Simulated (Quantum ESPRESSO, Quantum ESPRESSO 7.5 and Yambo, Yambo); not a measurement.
# A GW chain in Yambo: TlBr (Pm-3m)

Aim: the G0W0 gap of TlBr (Pm-3m) on PBE, step by step.

Calculated with Quantum ESPRESSO 7.5 and Yambo 5.3.0; PBE and many-body steps on it, plane waves.

## Step 1: The starting structure

Symmetry: Pm-3m, No. 221, cubic system. The conventional cell has a = 3.980 Å, b = 3.980 Å, c = 3.980 Å, α = 90.00°, β = 90.00°, γ = 90.00°. Nearest to Tl lie 8 Br at 3.45 Å. Br has 8 Tl at 3.45 Å nearest. Farther neighbours and most contacts between anions are not listed.

The cell and positions come from the Crystallography Open Database and are kept as given unless a step says otherwise. Spin-orbit coupling is left out unless a step names it.

## Step 2: Ground state

This step: Quantum ESPRESSO 7.5; DFT, PBE, plane waves, norm-conserving pseudopotentials.

The ground-state density comes first.

Contents of pw.in:

```
&control
  calculation = 'scf'
  prefix = 'x'
  outdir = 'o'
  pseudo_dir = 'pseudo'
/
&system
  ibrav = 0
  nat = 2
  ntyp = 2
  ecutwfc = 54.0
  nbnd = 15
  force_symmorphic = .true.
/
&electrons
  conv_thr = 1e-10
  electron_maxstep = 80
  mixing_beta = 0.5
/
ATOMIC_SPECIES
  Tl 204.38 Tl.upf
  Br 79.904 Br.upf
CELL_PARAMETERS angstrom
  3.9800000000 0.0000000000 0.0000000000
  0.0000000000 3.9800000000 0.0000000000
  0.0000000000 0.0000000000 3.9800000000
ATOMIC_POSITIONS crystal
  Tl 0.0000000000 0.0000000000 0.0000000000
  Br 0.5000000000 0.5000000000 0.5000000000
K_POINTS automatic
  6 6 6 0 0 0
```

Started as:

```sh
$ OMP_NUM_THREADS=1 mpirun -n 4 pw.x -nk 4 -in pw.in > pw.out
```

Output:

```text
Program PWSCF v.7.5 starts

     This program is part of the open-source Quantum ESPRESSO suite
     for quantum simulation of materials; please cite
         "P. Giannozzi et al., J. Phys.:Condens. Matter 21 395502 (2009);
         "P. Giannozzi et al., J. Phys.:Condens. Matter 29 465901 (2017);
         "P. Giannozzi et al., J. Chem. Phys. 152 154105 (2020);
     in publications or presentations arising from this work. More details at
     Message from routine setup:
     using ibrav=0 with symmetry is DISCOURAGED, use correct ibrav instead

     G-vector sticks info

     bravais-lattice index     =            0
     lattice parameter (alat)  =       7.5211  a.u.
     unit-cell volume          =     425.4473 (a.u.)^3
     number of atoms/cell      =            2
     number of atomic types    =            2
     number of electrons       =        20.00
     number of Kohn-Sham states=           15
     kinetic-energy cutoff     =      54.0000  Ry
     charge density cutoff     =     216.0000  Ry
     scf convergence threshold =      1.0E-10
     mixing beta               =       0.5000
     number of iterations used =            8  plain     mixing
     Exchange-correlation= PBE
                           (   1   4   3   4   0   0   0)

     celldm(1)=   7.521110  celldm(2)=   0.000000  celldm(3)=   0.000000
     celldm(4)=   0.000000  celldm(5)=   0.000000  celldm(6)=   0.000000

     crystal axes: (cart. coord. in units of alat)
               a(1) = (   1.000000   0.000000   0.000000 )
               a(2) = (   0.000000   1.000000   0.000000 )
               a(3) = (   0.000000   0.000000   1.000000 )

     reciprocal axes: (cart. coord. in units 2 pi/alat)
               b(1) = (  1.000000  0.000000  0.000000 )
               b(2) = (  0.000000  1.000000  0.000000 )
               b(3) = (  0.000000  0.000000  1.000000 )
     Pseudo is Norm-conserving + core correction, Zval = 13.0
     Generated using ONCVPSP code by D. R. Hamann
     Using radial grid of 2032 points,  6 beta functions with:
     Pseudo is Norm-conserving + core correction, Zval =  7.0
     Generated using ONCVPSP code by D. R. Hamann
     Using radial grid of 1098 points,  6 beta functions with:
     Tl               13.00   204.38000     Tl( 1.00)
     Br                7.00    79.90400     Br( 1.00)

     48 Sym. Ops., with inversion, found

   Cartesian axes

     site n.     atom                  positions (alat units)
         1        Tl     tau(   1) = (   0.0000000   0.0000000   0.0000000  )
         2        Br     tau(   2) = (   0.5000000   0.5000000   0.5000000  )

     number of k points=    20
                       cart. coord. in units 2pi/alat
        k(    1) = (   0.0000000   0.0000000   0.0000000), wk =   0.0092593
        k(    2) = (   0.0000000   0.0000000   0.1666667), wk =   0.0555556
        k(    3) = (   0.0000000   0.0000000   0.3333333), wk =   0.0555556
        k(    4) = (   0.0000000   0.0000000  -0.5000000), wk =   0.0277778
        k(    5) = (   0.0000000   0.1666667   0.1666667), wk =   0.1111111
        k(    6) = (   0.0000000   0.1666667   0.3333333), wk =   0.2222222
        k(    7) = (   0.0000000   0.1666667  -0.5000000), wk =   0.1111111
        k(    8) = (   0.0000000   0.3333333   0.3333333), wk =   0.1111111
        k(    9) = (   0.0000000   0.3333333  -0.5000000), wk =   0.1111111
        k(   10) = (   0.0000000  -0.5000000  -0.5000000), wk =   0.0277778
     [... 8 further rows ...]
        k(   19) = (   0.3333333  -0.5000000  -0.5000000), wk =   0.0555556
        k(   20) = (  -0.5000000  -0.5000000  -0.5000000), wk =   0.0092593

     Dense  grid:    22887 G-vectors     FFT dimensions: (  36,  36,  36)

     Initial potential from superposition of free atoms

     starting charge      19.9950, renormalised to      20.0000
     Starting wfcs are   13 randomized atomic wfcs +    2 random wfcs

     per-process dynamical memory:    18.6 Mb

     Self-consistent Calculation

     iteration #  1     ecut=    54.00 Ry     beta= 0.50

     Threshold (ethr) on eigenvalues was too large:
     Diagonalizing with lowered threshold

     total energy              =    -153.18853904 Ry
     estimated scf accuracy    <       0.05601606 Ry

     iteration #  2     ecut=    54.00 Ry     beta= 0.50

     total energy              =    -153.20247959 Ry
     estimated scf accuracy    <       0.00331716 Ry

     iteration #  3     ecut=    54.00 Ry     beta= 0.50

     total energy              =    -153.20288525 Ry
     estimated scf accuracy    <       0.00048202 Ry

     iteration #  4     ecut=    54.00 Ry     beta= 0.50

     total energy              =    -153.20292986 Ry
     estimated scf accuracy    <       0.00001431 Ry

     iteration #  5     ecut=    54.00 Ry     beta= 0.50

     total energy              =    -153.20292925 Ry
     estimated scf accuracy    <       0.00000598 Ry

     iteration #  6     ecut=    54.00 Ry     beta= 0.50

     total energy              =    -153.20293013 Ry
     estimated scf accuracy    <       0.00000592 Ry

     iteration #  7     ecut=    54.00 Ry     beta= 0.50

     total energy              =    -153.20293057 Ry
     estimated scf accuracy    <       0.00000031 Ry

     iteration #  8     ecut=    54.00 Ry     beta= 0.50

     total energy              =    -153.20293065 Ry
     estimated scf accuracy    <          1.8E-09 Ry

     iteration #  9     ecut=    54.00 Ry     beta= 0.50

     total energy              =    -153.20293065 Ry
     estimated scf accuracy    <          3.1E-10 Ry

     iteration # 10     ecut=    54.00 Ry     beta= 0.50

     total energy              =    -153.20293065 Ry
     estimated scf accuracy    <          9.8E-10 Ry

     iteration # 11     ecut=    54.00 Ry     beta= 0.50

     End of self-consistent calculation

          k = 0.0000 0.0000 0.0000 (  2897 PWs)   bands (ev):

    -8.4065  -4.7715  -4.7715  -4.5946  -4.5946  -4.5946   0.6771   4.0290
     4.0290   4.0290  12.3471  12.3471  12.5534  12.5534  12.5534

          k = 0.0000 0.0000 0.1667 (  2869 PWs)   bands (ev):

    -8.3503  -4.7689  -4.7386  -4.6098  -4.6098  -4.5933   0.4487   4.1436
     4.1436   4.1859  10.5344  12.1829  12.1829  12.5219  13.8508

          k = 0.0000 0.0000 0.3333 (  2846 PWs)   bands (ev):

    -8.2323  -4.7637  -4.6750  -4.6399  -4.6399  -4.5905   0.0060   4.3918
     4.3918   4.7366   8.3753  11.4562  11.4562  12.9940  16.1945

          k = 0.0000 0.0000-0.5000 (  2874 PWs)   bands (ev):

     [... further k-points ...]

     highest occupied, lowest unoccupied level (ev):     5.3267    7.1898

!    total energy              =    -153.20293065 Ry
     estimated scf accuracy    <          9.6E-12 Ry

     The total energy is the sum of the following terms:
     one-electron contribution =     -30.89297102 Ry
     hartree contribution      =      28.05995662 Ry
     xc contribution           =     -48.72491972 Ry
     ewald contribution        =    -101.64499653 Ry

     convergence has been achieved in  11 iterations

     XML data file, charge density, pseudopotentials, collected wavefunctions

=------------------------------------------------------------------------------=
   JOB DONE.
=------------------------------------------------------------------------------=
```

The job ended after 4.2 s (4 MPI ranks of Arm Neoverse V1, shared host; peak memory 0.23 GiB; 17 s of CPU time).

This step gave:

- total energy: -2084.4321 eV
- gap: 1.863 eV
- k of the valence top: 0, 0, -0.5
- k of the conduction bottom: 0, 0, -0.5
- least direct gap: 1.863 eV

The gap is direct, at (0.000, 0.000, -0.500).

## Step 3: Bands along the symmetry lines

Levels along a band path, at the cheap level, show where the edges lie and whether the meshes to come will hold them.

Contents of pw.in:

```
&control
  calculation = 'bands'
  prefix = 'x'
  outdir = 'o'
  pseudo_dir = 'pseudo'
/
&system
  ibrav = 0
  nat = 2
  ntyp = 2
  ecutwfc = 54.0
  nbnd = 16
  force_symmorphic = .true.
/
&electrons
  conv_thr = 1e-9
  electron_maxstep = 80
  diago_full_acc = .true.
  diago_thr_init = 5e-6
/
ATOMIC_SPECIES
  Tl 204.38 Tl.upf
  Br 79.904 Br.upf
CELL_PARAMETERS angstrom
  3.9800000000 0.0000000000 0.0000000000
  0.0000000000 3.9800000000 0.0000000000
  0.0000000000 0.0000000000 3.9800000000
ATOMIC_POSITIONS crystal
  Tl 0.0000000000 0.0000000000 0.0000000000
  Br 0.5000000000 0.5000000000 0.5000000000
K_POINTS crystal
  50
  0.00000000 0.00000000 0.00000000 1
  0.00000000 0.06250000 0.00000000 1
  0.00000000 0.12500000 0.00000000 1
  0.00000000 0.18750000 0.00000000 1
  0.00000000 0.25000000 0.00000000 1
  0.00000000 0.31250000 0.00000000 1
  0.00000000 0.37500000 0.00000000 1
  0.00000000 0.43750000 0.00000000 1
  0.00000000 0.50000000 0.00000000 1
  0.06250000 0.50000000 0.00000000 1
  0.12500000 0.50000000 0.00000000 1
  0.18750000 0.50000000 0.00000000 1
  0.25000000 0.50000000 0.00000000 1
  0.31250000 0.50000000 0.00000000 1
  0.37500000 0.50000000 0.00000000 1
  0.43750000 0.50000000 0.00000000 1
  0.50000000 0.50000000 0.00000000 1
  0.43750000 0.43750000 0.00000000 1
  0.37500000 0.37500000 0.00000000 1
  0.31250000 0.31250000 0.00000000 1
  0.25000000 0.25000000 0.00000000 1
  0.18750000 0.18750000 0.00000000 1
  0.12500000 0.12500000 0.00000000 1
  0.06250000 0.06250000 0.00000000 1
  0.00000000 0.00000000 0.00000000 1
  0.06250000 0.06250000 0.06250000 1
  0.12500000 0.12500000 0.12500000 1
  0.18750000 0.18750000 0.18750000 1
  0.25000000 0.25000000 0.25000000 1
  0.31250000 0.31250000 0.31250000 1
  0.37500000 0.37500000 0.37500000 1
  0.43750000 0.43750000 0.43750000 1
  0.50000000 0.50000000 0.50000000 1
  0.43750000 0.50000000 0.43750000 1
  0.37500000 0.50000000 0.37500000 1
  0.31250000 0.50000000 0.31250000 1
  0.25000000 0.50000000 0.25000000 1
  0.18750000 0.50000000 0.18750000 1
  0.12500000 0.50000000 0.12500000 1
  0.06250000 0.50000000 0.06250000 1
  0.00000000 0.50000000 0.00000000 1
  0.50000000 0.50000000 0.50000000 1
  0.50000000 0.50000000 0.43750000 1
  0.50000000 0.50000000 0.37500000 1
  0.50000000 0.50000000 0.31250000 1
  0.50000000 0.50000000 0.25000000 1
  0.50000000 0.50000000 0.18750000 1
  0.50000000 0.50000000 0.12500000 1
  0.50000000 0.50000000 0.06250000 1
  0.50000000 0.50000000 0.00000000 1
```

Output:

```text
[banner, memory and clock lines left out]
Program PWSCF v.7.5 starts

     Atomic positions and unit cell read from directory:
     o/x.save/

     Message from routine setup:
     using ibrav=0 with symmetry is DISCOURAGED, use correct ibrav instead

     G-vector sticks info

     bravais-lattice index     =            0
     lattice parameter (alat)  =       7.5211  a.u.
     unit-cell volume          =     425.4473 (a.u.)^3
     number of atoms/cell      =            2
     number of atomic types    =            2
     number of electrons       =        20.00
     number of Kohn-Sham states=           16
     kinetic-energy cutoff     =      54.0000  Ry
     charge density cutoff     =     216.0000  Ry
     Exchange-correlation= PBE
                           (   1   4   3   4   0   0   0)

     celldm(1)=   7.521110  celldm(2)=   0.000000  celldm(3)=   0.000000
     celldm(4)=   0.000000  celldm(5)=   0.000000  celldm(6)=   0.000000

     crystal axes: (cart. coord. in units of alat)
               a(1) = (   1.000000   0.000000   0.000000 )
               a(2) = (   0.000000   1.000000   0.000000 )
               a(3) = (   0.000000   0.000000   1.000000 )

     reciprocal axes: (cart. coord. in units 2 pi/alat)
               b(1) = (  1.000000  0.000000  0.000000 )
               b(2) = (  0.000000  1.000000  0.000000 )
               b(3) = (  0.000000  0.000000  1.000000 )
     Pseudo is Norm-conserving + core correction, Zval = 13.0
     Generated using ONCVPSP code by D. R. Hamann
     Using radial grid of 2032 points,  6 beta functions with:
     Pseudo is Norm-conserving + core correction, Zval =  7.0
     Generated using ONCVPSP code by D. R. Hamann
     Using radial grid of 1098 points,  6 beta functions with:
     Tl               13.00   204.38000     Tl( 1.00)
     Br                7.00    79.90400     Br( 1.00)

     48 Sym. Ops., with inversion, found

   Cartesian axes

     site n.     atom                  positions (alat units)
         1        Tl     tau(   1) = (   0.0000000   0.0000000   0.0000000  )
         2        Br     tau(   2) = (   0.5000000   0.5000000   0.5000000  )

     number of k points=    50
                       cart. coord. in units 2pi/alat
        k(    1) = (   0.0000000   0.0000000   0.0000000), wk =   0.0400000
        k(    2) = (   0.0000000   0.0625000   0.0000000), wk =   0.0400000
        k(    3) = (   0.0000000   0.1250000   0.0000000), wk =   0.0400000
[...]
[... 38 further rows ...]
        k(   49) = (   0.5000000   0.5000000   0.0625000), wk =   0.0400000
        k(   50) = (   0.5000000   0.5000000   0.0000000), wk =   0.0400000

     Dense  grid:    22887 G-vectors     FFT dimensions: (  36,  36,  36)

     The potential is recalculated from file :
     o/x.save/charge-density

     Starting wfcs are   13 randomized atomic wfcs +    3 random wfcs

     Band Structure Calculation

     End of band structure calculation

          k = 0.0000 0.0000 0.0000 (  2897 PWs)   bands (ev):

    -8.4065  -4.7714  -4.7714  -4.5946  -4.5946  -4.5946   0.6771   4.0290
     4.0290   4.0290  12.3471  12.3471  12.5534  12.5534  12.5534  16.4748

          k = 0.0000 0.0625 0.0000 (  2865 PWs)   bands (ev):

    -8.3981  -4.7710  -4.7664  -4.5969  -4.5969  -4.5944   0.6422   4.0461
[...]
k = 0.0000 0.1250 0.0000 (  2857 PWs)   bands (ev):

[...]
k = 0.5000 0.5000 0.0625 (  2828 PWs)   bands (ev):

[...]
k = 0.5000 0.5000 0.0000 (  2832 PWs)   bands (ev):

    -8.0569  -4.6987  -4.6379  -4.6379  -4.5985  -4.5434   1.5778   2.4022
     2.4022   4.6131  10.2024  10.2024  12.7118  13.0282  15.6691  15.8488

     XML data file, pseudopotentials, collected wavefunctions
```

The job ended after 3.1 s (4 MPI ranks; peak memory 0.2 GiB).

Numbers from this step:

```yaml
gap: 1.863 eV
k_of_the_valence_top: 0, 0.5, 0
k_of_the_conduction_bottom: 0, 0.5, 0
least_direct_gap: 1.863 eV
```

The gap is 1.863 eV, as in the run before at this level.

The electronic bands at the labelled points (eV, zero at the top of the highest filled band):

```csv
point,band 7,band 8,band 9,band 10,band 11,band 12,band 13,band 14
Γ,-4.65,-1.30,-1.30,-1.30,7.02,7.02,7.23,7.23
halfway,-5.10,-1.06,-1.06,-0.92,4.08,6.49,6.49,7.40
X,-5.53,-0.80,-0.80,0.00,1.86,5.77,5.77,8.04
halfway,-5.00,-2.09,-1.12,-0.76,3.40,5.11,6.39,8.69
M,-3.75,-2.92,-2.92,-0.71,4.88,4.88,7.39,7.70
halfway,-4.99,-2.18,-0.91,-0.37,3.63,5.45,6.50,8.66
Γ,-4.65,-1.30,-1.30,-1.30,7.02,7.02,7.23,7.23
halfway,-4.73,-1.84,-1.84,-0.57,4.45,4.45,4.91,10.01
R,-2.76,-1.92,-1.92,-1.92,2.15,2.15,2.15,12.81
halfway,-4.47,-2.06,-1.43,-1.39,3.49,3.65,5.83,9.77
X,-5.53,-0.80,-0.80,0.00,1.86,5.77,5.77,8.04
jump to R,-2.76,-1.92,-1.92,-1.92,2.15,2.15,2.15,12.81
halfway,-3.34,-2.49,-2.49,-1.38,3.42,3.42,4.13,9.71
M,-3.75,-2.92,-2.92,-0.71,4.88,4.88,7.39,7.70
```

The electronic bands as a text plot (rows in eV, shown from -8.0 to 7.2 only):

```
    6.9 |+++         +  +++   +++++                             +
    6.3 |+  +++    ++      +++ +++ +++               ++++      +
    5.6 | +    ++++         ++++                    +   ++
    5.0 |  +       +++++++++         ++++++           ++      + +
    4.4 |   +        +  ++    +         ++        ++ +       + +
    3.7 |                 ++++            +++    +  +        ++
    3.1 |    +     ++                      ++    +++ +++    +
    2.5 |     +   +                          +  ++      + ++
    1.8 |      +++                            ++         +
    1.2 |
    0.6 |
   -0.1 |      ****         **        **                **
   -0.7 |   ********************     *  **           *****     **
   -1.3 |****     * *     *   ********    *       ******    ***
   -2.0 |          ***      ***       ****************    **
   -2.6 |            ** ****                  ***         * *****
   -3.2 |              *                     *   *         ****
   -3.9 |             ****                 **     **           **
   -4.5 |**          *    *     *****   ***         *
   -5.1 |  ****   ***      *****     ***             ***
   -5.8 |      ***                                      **
   -6.4 |
   -7.0 |
   -7.7 |
         Γ      X      M          Γ            R        X|R     M
```

(Part 1 of 3 ends here.)

[Paths, hosts, dates, memory and timing lines, banners, echoed tables and standing remarks are left out of the program output.]

[Logs are printed without paths, hosts, clocks, repeated set-up lines and the standing remarks that a program may print on its own settings, such as how far it seeks lower states.]

[Runs of the session that timed out or met a known fault of the program may be left out.]

[Hosts, paths, dates, database ids (printed as entryN), source tags and the programs' standing remarks are cut or masked in the printed files.]
